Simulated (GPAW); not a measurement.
**MgO (Periclase): plasmons and their dispersion**

What would EELS show for MgO (Periclase) at finite q? The cell comes from an older database entry, whose edges can differ from later determinations, mostly by under a per cent.

Main program and level: GPAW 26.7.0; DFT, LDA, plane-wave PAW (GPAW data sets), scalar-relativistic, RPA, finite momentum transfer.

Most raw output is cut from this account.

The database entry behind the starting cell differs from later determinations by our own check (about 0.1 % long), so it need not match the best structure at ambient conditions.

## Step 1: Set-up

The structure is cubic, space group Fm-3m (No. 225). Conventional cell: a = 4.217 Å, b = 4.217 Å, c = 4.217 Å, α = 90.00°, β = 90.00°, γ = 90.00°. Nearest to Mg lie 6 O at 2.11 Å. Nearest to O lie 6 Mg at 2.11 Å. Farther neighbours and most contacts between anions are not listed.

## Step 2: Ground state

First the ground state: is it a metal or has it a gap?

This step: DFT, LDA, plane-wave PAW (GPAW data sets), scalar-relativistic, ground state (GPAW 26.7.0).

gs.py reads:

```python
from ase import Atoms
from ase.dft.bandgap import bandgap
from gpaw import GPAW, PW, FermiDirac

atoms = Atoms(['Mg', 'O'],
              cell=[[0.000000000000, 2.108500000000, 2.108500000000],
                    [2.108500000000, 0.000000000000, 2.108500000000],
                    [2.108500000000, 2.108500000000, 0.000000000000]],
              scaled_positions=[[0.000000000000, 0.000000000000, 0.000000000000],
                                [0.500000000000, 0.500000000000, 0.500000000000]],
              pbc=[True, True, True])
atoms.calc = GPAW(mode=PW(500), xc='LDA', kpts={'size': (9, 9, 9), 'gamma': True},
                  occupations=FermiDirac(0.05), maxiter=150, txt='gs.txt')
print('energy (eV)', atoms.get_potential_energy())
print('Fermi level (eV)', atoms.calc.get_fermi_level())
print('valence electrons', atoms.calc.get_number_of_electrons())
print('gap (eV)', bandgap(atoms.calc, output=None)[0])
print('direct gap (eV)', bandgap(atoms.calc, direct=True, output=None)[0])
atoms.calc.write('gs.gpw')
```

Launch:

```bash
$ OMP_NUM_THREADS=1 python gs.py
```

Elapsed: 4.6 s, on 1 thread of Arm Neoverse V1, shared host; peak memory 0.13 GiB.

Read-outs, printed or worked out from the files:

```
energy                 : -13.14 eV
Fermi energy           : 5.423 eV
gap on the k-mesh      : 4.653 eV
direct gap on the mesh : 4.653 eV
electrons              : 16
```

There is a gap, 4.65 eV on this mesh (points off the mesh can give less).

## Step 3: Bands for the response

The response needs many more empty bands than the density does.

This step: DFT, LDA, plane-wave PAW (GPAW data sets), scalar-relativistic, bands at fixed density (GPAW 26.7.0).

nscf.py reads:

```python
from ase.dft.bandgap import bandgap
from gpaw import GPAW, FermiDirac

calc = GPAW('gs.gpw').fixed_density(kpts={'size': (16, 16, 16), 'gamma': True}, nbands=27, convergence={'bands': 21},
                                    occupations=FermiDirac(0.001), txt='nscf.txt')
print('gap (eV)', bandgap(calc, output=None)[0])
print('direct gap (eV)', bandgap(calc, direct=True, output=None)[0])
print('top band over the Fermi level (eV)', min(calc.get_eigenvalues(kpt=k)[20] for k in range(len(calc.get_ibz_k_points()))) - calc.get_fermi_level())
calc.write('full.gpw', mode='all')
```

Launch:

```bash
$ OMP_NUM_THREADS=1 python nscf.py
```

Wall time 23 s (1 thread); peak memory 0.17 GiB.

Read-outs, printed or worked out from the files:

- gap on the k-mesh: 4.644 eV

## Step 4: Loss at finite momentum

The inverse dielectric function at finite momentum is what electrons and inelastic X-rays measure.

This step: DFT, LDA, plane-wave PAW (GPAW data sets), scalar-relativistic, RPA, finite momentum transfer (GPAW 26.7.0).

eels.py reads:

```python
import numpy as np
from gpaw.response.df import DielectricFunction

df = DielectricFunction('full.gpw', frequencies={'type': 'nonlinear', 'domega0': 0.03, 'omega2': 8},
                        ecut=50,
                        eta=0.1,
                        nbands=21,
                        txt='df.txt')
for i, q_c in enumerate([[0.0000000000, 0.0000000000, 0.0625000000], [0.0000000000, 0.0000000000, 0.1250000000], [0.0000000000, 0.0000000000, 0.1875000000], [0.0000000000, 0.0000000000, 0.3750000000], [0.0000000000, 0.0000000000, 0.5000000000]]):
    df.get_eels_spectrum(xc='RPA', q_c=np.array(q_c), filename=f'eels_{i}.csv')
```

Launch:

```bash
$ OMP_NUM_THREADS=1 python eels.py
```

Elapsed: 35 s, on 1 thread; peak memory 0.2 GiB.

Read-outs, printed or worked out from the files:

* centre of weight of the strongest loss peak in the window: 23.24 eV

The loss function −Im 1/ε(q,E) has structure finer than the step of the table below, so its rows give means over 1 eV, whole bins alone (the curve runs from 0 to 29.9 eV). Peaks (eV: height): q = 0.16 Å⁻¹ 19.9: 1.38, 23.2: 2.06; q = 0.32 Å⁻¹ 20.1: 1.26, 23.4: 1.95; q = 0.48 Å⁻¹ 23.6: 1.79; q = 0.97 Å⁻¹ 15.1: 0.602, 23.6: 1.36; q = 1.29 Å⁻¹ 15.3: 0.469, 19.8: 0.589, 23.9: 1.06.

The momentum lies along (0.58, 0.58, -0.58). The loss function −Im 1/ε(q,E) by energy loss; means over each step:

```csv
energy loss (eV),q = 0.16 Å⁻¹,q = 0.32 Å⁻¹,q = 0.48 Å⁻¹,q = 0.97 Å⁻¹,q = 1.29 Å⁻¹
1,4.5e-4,4.2e-4,3.8e-4,2.5e-4,1.9e-4
2,9.5e-4,8.8e-4,7.9e-4,5.1e-4,3.9e-4
3,0.00165,0.00149,0.00130,8.1e-4,6.0e-4
4,0.00321,0.00258,0.00208,0.00116,8.5e-4
5,0.0256,0.0134,0.00567,0.00170,0.00118
6,0.0593,0.0516,0.0334,0.00347,0.00189
7,0.0724,0.0709,0.0644,0.00767,0.00304
8,0.0872,0.0822,0.0786,0.0257,0.00625
9,0.159,0.143,0.118,0.0615,0.0180
10,0.171,0.179,0.181,0.0930,0.0578
11,0.202,0.188,0.183,0.159,0.106
12,0.347,0.314,0.267,0.171,0.136
13,0.402,0.365,0.319,0.166,0.145
14,0.360,0.376,0.385,0.279,0.194
15,0.327,0.383,0.438,0.524,0.393
16,0.402,0.407,0.415,0.413,0.390
17,0.431,0.400,0.366,0.307,0.286
18,0.411,0.413,0.408,0.343,0.306
19,0.706,0.682,0.658,0.612,0.447
20,1.20,1.10,0.967,0.615,0.498
21,1.03,1.05,1.02,0.705,0.554
22,1.56,1.47,1.39,0.964,0.644
23,1.92,1.82,1.69,1.22,0.823
24,1.88,1.80,1.67,1.26,0.993
25,1.45,1.42,1.34,0.992,0.831
26,1.00,1.000,0.997,0.830,0.683
27,0.653,0.685,0.728,0.727,0.601
28,0.563,0.557,0.560,0.557,0.464
29,0.366,0.390,0.414,0.442,0.411
```

## Step 5: Loss with ALDA

ALDA on top of RPA lets exchange and correlation respond too.

This step: DFT, LDA, plane-wave PAW (GPAW data sets), scalar-relativistic, linear-response TDDFT with the ALDA kernel, finite momentum transfer (GPAW 26.7.0).

eels.py reads:

```python
import numpy as np
from gpaw.response.df import DielectricFunction

df = DielectricFunction('full.gpw', frequencies={'type': 'nonlinear', 'domega0': 0.03, 'omega2': 8},
                        ecut=50,
                        eta=0.1,
                        nbands=21,
                        txt='df.txt')
for i, q_c in enumerate([[0.0000000000, 0.0000000000, 0.2500000000], [0.0000000000, 0.0000000000, 0.5000000000]]):
    df.get_eels_spectrum(xc='ALDA', q_c=np.array(q_c), filename=f'eels_{i}.csv')
```

Launch:

```bash
$ OMP_NUM_THREADS=1 python eels.py
```

It took 14 s on 1 thread; peak memory 0.26 GiB.

Read-outs, printed or worked out from the files:

```
centre of weight of the strongest loss peak in the window : 23.35 eV
```

The loss function −Im 1/ε(q,E) has structure finer than the step of the table below, so its rows give means over 1 eV, whole bins alone (the curve runs from 0 to 29.9 eV). Peaks (eV: height): q = 0.65 Å⁻¹ 15.1: 0.513, 23.6: 1.71; q = 1.29 Å⁻¹ 15.1: 0.518, 19.8: 0.680, 23.7: 1.18.

The momentum lies along (0.58, 0.58, -0.58). Loss function −Im 1/ε(q,E) against energy loss; means over each step:

```csv
energy loss (eV),q = 0.65 Å⁻¹,q = 1.29 Å⁻¹
1,3.4e-4,2.2e-4
2,7.1e-4,4.4e-4
3,0.00115,6.9e-4
4,0.00174,9.8e-4
5,0.00342,0.00136
6,0.0127,0.00217
7,0.0474,0.00349
8,0.0733,0.00724
9,0.0976,0.0207
10,0.167,0.0671
11,0.189,0.125
12,0.225,0.163
13,0.266,0.175
14,0.391,0.264
15,0.485,0.484
16,0.417,0.434
17,0.345,0.324
18,0.416,0.370
19,0.687,0.528
20,0.881,0.574
21,1.02,0.677
22,1.42,0.797
23,1.64,0.981
24,1.51,1.09
25,1.22,0.841
26,1.05,0.753
27,0.723,0.622
28,0.568,0.496
29,0.447,0.454
```

## Step 6: Summary of results

| Item | Value |
| --- | --- |
| centre of weight of the strongest loss peak in the window (loss at finite momentum, q = 0.16 per Å) | 23.2 eV |
| centre of weight of the strongest loss peak in the window (loss with ALDA, q = 0.65 per Å) | 23.3 eV |

**Reading.** At q = 0.16 Å⁻¹ the loss function has distinct maxima near 13.0 eV, 20.0 eV and 23.2 eV. Loss at finite momentum: the centre of weight of the main loss peak, taken over the points above half height, moves from 23.2 eV at q = 0.16 Å⁻¹ to 24.2 eV at 1.29 Å⁻¹. Heights and fine structure depend on the k-mesh and the broadening typed. The window ends at 30 eV, and stronger loss can lie above it. Excitons are missing, and the LDA gap sets the onset of loss too low as a rule.

[Machine, clock and banner lines and Python warnings are left out of the logs.]

[Logs are printed without paths, hosts, clocks, repeated set-up lines and the standing remarks that a program may print on its own settings, such as how far it seeks lower states.]

[Hosts, paths, dates, database ids (printed as entryN), source tags and the programs' standing remarks are cut or masked in the printed files.]
